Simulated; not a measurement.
# Angle-resolved view of monolayer ZrBr, part 4 of 4

Wanted: the bands by layer, the work function or ionisation potential, and valence spectra of monolayer ZrBr.

DFT, r2SCAN, plane-wave PAW, default files, scalar-relativistic (the session's first sound run).

So far, work function, upper face (eV): 4.13 in steps 3, 4 and 5.

## Step 6: Constant-energy maps (continued)

A(k, E = -0.50 eV), top over kx and ky. Zero: Fermi level; centre [0, 0, 0]; axes [1, 0, 0], [0, 1, 0].

Values in eV⁻¹, 12 rows by 16 columns, each cell a mean:
```
0.261 0.086 0.033 0.031 0.039 0.042 0.033 0.025 0.025 0.033 0.042 0.039 0.031 0.033 0.086 0.261
0.216 0.145 0.048 0.042 0.045 0.036 0.023 0.018 0.018 0.023 0.036 0.045 0.042 0.048 0.145 0.216
0.224 0.059 0.026 0.026 0.037 0.049 0.049 0.041 0.041 0.049 0.049 0.037 0.026 0.026 0.059 0.224
0.067 0.026 0.018 0.020 0.040 0.145 0.237 0.219 0.219 0.237 0.145 0.040 0.020 0.018 0.026 0.067
0.041 0.025 0.021 0.031 0.115 0.232 0.082 0.043 0.043 0.082 0.232 0.115 0.031 0.021 0.025 0.041
0.043 0.038 0.039 0.077 0.240 0.096 0.031 0.022 0.022 0.031 0.096 0.240 0.077 0.039 0.038 0.043
0.043 0.038 0.039 0.077 0.240 0.096 0.031 0.022 0.022 0.031 0.096 0.240 0.077 0.039 0.038 0.043
0.041 0.025 0.021 0.031 0.115 0.232 0.082 0.043 0.043 0.082 0.232 0.115 0.031 0.021 0.025 0.041
0.067 0.026 0.018 0.020 0.040 0.145 0.237 0.219 0.219 0.237 0.145 0.040 0.020 0.018 0.026 0.067
0.224 0.059 0.026 0.026 0.037 0.049 0.049 0.041 0.041 0.049 0.049 0.037 0.026 0.026 0.059 0.224
0.216 0.145 0.048 0.042 0.045 0.036 0.023 0.018 0.018 0.023 0.036 0.045 0.042 0.048 0.145 0.216
0.261 0.086 0.033 0.031 0.039 0.042 0.033 0.025 0.025 0.033 0.042 0.039 0.031 0.033 0.086 0.261
```
Columns: kx (Å⁻¹) from -1.30 to 1.30; rows upwards: ky (Å⁻¹) from -1.30 to 1.30.

Levels are drawn here with a half width of 0.1 eV, so heights of A(k,E) don't compare between steps with other widths.

In the map at +0.00 eV the intensity peaks 0.39 Å⁻¹ from the map's centre (the map runs past the first zone), and 24 % of the points pass 30 % of that peak; the grid step of 0.11 Å⁻¹ is coarse against sharp contours.

## Step 7: Other settings

This step: DFT, r2SCAN, plane-wave PAW, default files, scalar-relativistic; changed: kpoints.mp_grid.grid = [4, 4, 1], scf.mixing.algorithm = "msr1", scf.mixing.beta = 0.7.

Other settings are tried.

Contents of input.yaml:

```yaml
crystal:
  lattice:
    - [3.4543871541, 0.0, 0.0]
    - [-1.727193577, 2.9915870299, 0.0]
    - [0.0, 0.0, 21.341300547]
  atoms:
    - { symbol: Br, position: [0.3333333333, 0.6666666667, 0.6482356806] }
    - { symbol: Zr, position: [0.6666666667, 0.3333333333, 0.5576611219] }
    - { symbol: Zr, position: [0.3333333333, 0.6666666667, 0.4423388781] }
    - { symbol: Br, position: [0.6666666667, 0.3333333333, 0.3517643194] }
kpoints:
  mp_grid: { grid: [4, 4, 1] }
scf:
  occupations: { method: fermi_dirac, width: 0.05 }
  n_extra_bands: 8
  mixing: { algorithm: msr1, beta: 0.7 }
hamiltonian:
  xc: r2scan
  pseudopotentials: { kind: paw }
output:
  forces: true
  write_potential: true
  volumetric_format: []
  dos:
    projected: true
    de: 0.05
    e_range: [-30, 12]
    method: { smearing: { sigma: 0.15, scheme: gaussian } }
```

Run with:

```sh
$ dft run input.yaml --threads 2 --pin off --max-ram 4096MiB --backend cpu --events-out ev --progress --plain --runs-dir out
```

Numbers of over 12 decimals in the logs are rounded to 6 here.

The program printed:

```text
[...]
Crystal: 4 atoms, lattice volume = 220.543 Å³
Basis set: ecut = 500 eV, 5657 PW (Γ), exchange–correlation on 108×108×640 points (64 copies of the dense FFT grid, shifted against one another)
Bands: 27, of which v1, the nominal top of the filled ones, is band 19 counted from 1 (18 counted from 0)
Symmetry: 12 space group operations
[...]
k-points: 4 of 16
[...]
SCF iter   1: F=—  HF=-13980.013071 eV  |F-HF|=—  |Δ(HF+E_count)|=         —  Δρ=5.81e-3  dr2=2.81e-1  dr2_τ=2.53e-2  ethr=1.77e-3  ⟨swp⟩=8.0  Hψ=614  notcnv=0  defer=2
[...]
SCF iter   8: F=-13980.058728 eV  HF=-13980.058728 eV  |F-HF|=1.69e-8  |Δ(HF+E_count)|=   6.11e-7  Δρ=3.17e-6  dr2=2.50e-8  dr2_τ=2.02e-9  ethr=2.63e-10  ⟨swp⟩=17.8  Hψ=936  notcnv=0
SCF 1 converged in 8 iterations: F = -13980.058728 eV  dr2 = 2.50e-8
[...]
SCF converged after 8 iterations
Free energy (F): -13980.058728 eV
[...]
Internal energy: -13980.041424 eV  (E = F + TS)
E sigma→0 (E₀):  -13980.050076 eV
Entropy (-TS):   -0.017305 eV (-4.326 meV/atom)
Fermi energy:    2.216559 eV
[...]
--- Forces (eV/Å), atoms counted from 1 ---
  atom   1  Br    -0.00000000     0.00000000     0.00704526
  atom   2  Zr     0.00000000     0.00000000    -0.12178650
  atom   3  Zr     0.00000000    -0.00000000     0.12178650
  atom   4  Br     0.00000000    -0.00000000    -0.00704526
  max |Σ_I F_I| component: 9.54e-18 eV/Å
--- Band table (eV) ---
  k-point 0: bands = [... 15 lower, -0.8870, -0.2910, 0.5834, 2.8728, 2.8728, 3.1566, 3.2895, 3.2895, ... 4 higher]
  k-point 1: bands = [... 15 lower, -1.3561, 0.0447, 1.0240, 1.8782, 2.2966, 3.3241, 4.0832, 4.3452, ... 4 higher]
  k-point 2: bands = [... 15 lower, -1.7353, 0.5587, 0.8195, 0.9087, 3.0455, 3.6731, 5.4863, 6.0161, ... 4 higher]
  k-point 3: bands = [... 15 lower, -2.6721, 0.5718, 1.3136, 1.4242, 2.7927, 3.1647, 4.8709, 4.8974, ... 4 higher]
```

Elapsed: 5.8 s, on 2 threads of Arm Neoverse V1, shared host; peak memory 0.89 GiB.

Residual by cycle:

cycle, log10 residual and a bar from the least value:
```
        1       -0.6 ##############################
        2       -0.9 ############################
        3       -2.0 ########################
        4       -3.2 ###################
        5       -4.2 ###############
        6       -5.4 #########
        7       -6.5 #####
        8       -7.6
```

The run finished with changed settings (kpoints.mp_grid.grid = [4, 4, 1], scf.mixing.algorithm = "msr1" and scf.mixing.beta = 0.7); it serves as a test.

The two runs compared:

| quantity | this run | sound run | difference |
| --- | --- | --- | --- |
| free energy (eV) | -13980.06 | -13980.10 | 0.0453 |
| energy at zero smearing (eV) | -13980.05 | -13980.09 | 0.0435 |
| smearing term TS (eV) | 0.017305 | 0.021000 | -0.00370 |
| Fermi energy (eV) | 2.2166 | 2.2533 | -0.0368 |
| gap by band count (eV) | -0.57614 | -0.63367 | 0.0575 |
| share of occupied states in no projected shell (of the occupied states in the window) | 0.008 | 0.0078 | 2.0e-4 |
| DOS at the Fermi level (states/eV/cell) | 2.0751 | 2.3297 | -0.255 |
| work function, upper face (eV) | 4.1649 | 4.1343 | 0.0306 |
| work function, lower face (eV) | 4.1649 | 4.1343 | 0.0306 |

The two runs differ clearly in the gap by band count: -0.576 eV against -0.634 eV.

## Step 8: Results

| Item | Value |
| --- | --- |
| work function | 4.13 eV |
| Zr 4d centre of the filled part above −10 eV, from the plotted curve, layer 3 | -2.11 eV |

In words: The Fermi level of monolayer ZrBr lies 4.13 eV below the vacuum. At 1486.7 eV the valence spectrum has its highest listed peaks within 13 eV at 1.2 eV (Zr 4d), 4.1 eV (Br 4p) and 5.2 eV (Br 4p), and the deeper Zr 4p line at 28.4 eV is higher still (without the spin–orbit splitting that a measurement shows). The shell named is the one with most of the intensity, cross sections included, not always the one with most states there. In the main run, from 1486.7 eV towards hard X-rays the Br 4s share grows by 13 points, as its cross section falls more slowly with photon energy than those of the shells it gains on. With PBEsol, the work function stays within 0.02 eV. The structure comes from a computed Materials Project entry, not from a measurement. Small or evenly spaced maxima in the DOS and spectra can be ripples of the k-mesh.

[Logs are printed without paths, hosts, clocks, repeated set-up lines and the standing remarks that a program may print on its own settings, such as how far it seeks lower states.]

[Hosts, paths, dates, database ids (printed as entryN), source tags and the programs' standing remarks are cut or masked in the printed files.]

[Maps of the electrostatic potential energy from the program leave out the sawtooth potential of an applied field or a dipole correction, so their vacuum need not be flat; work functions include it.]
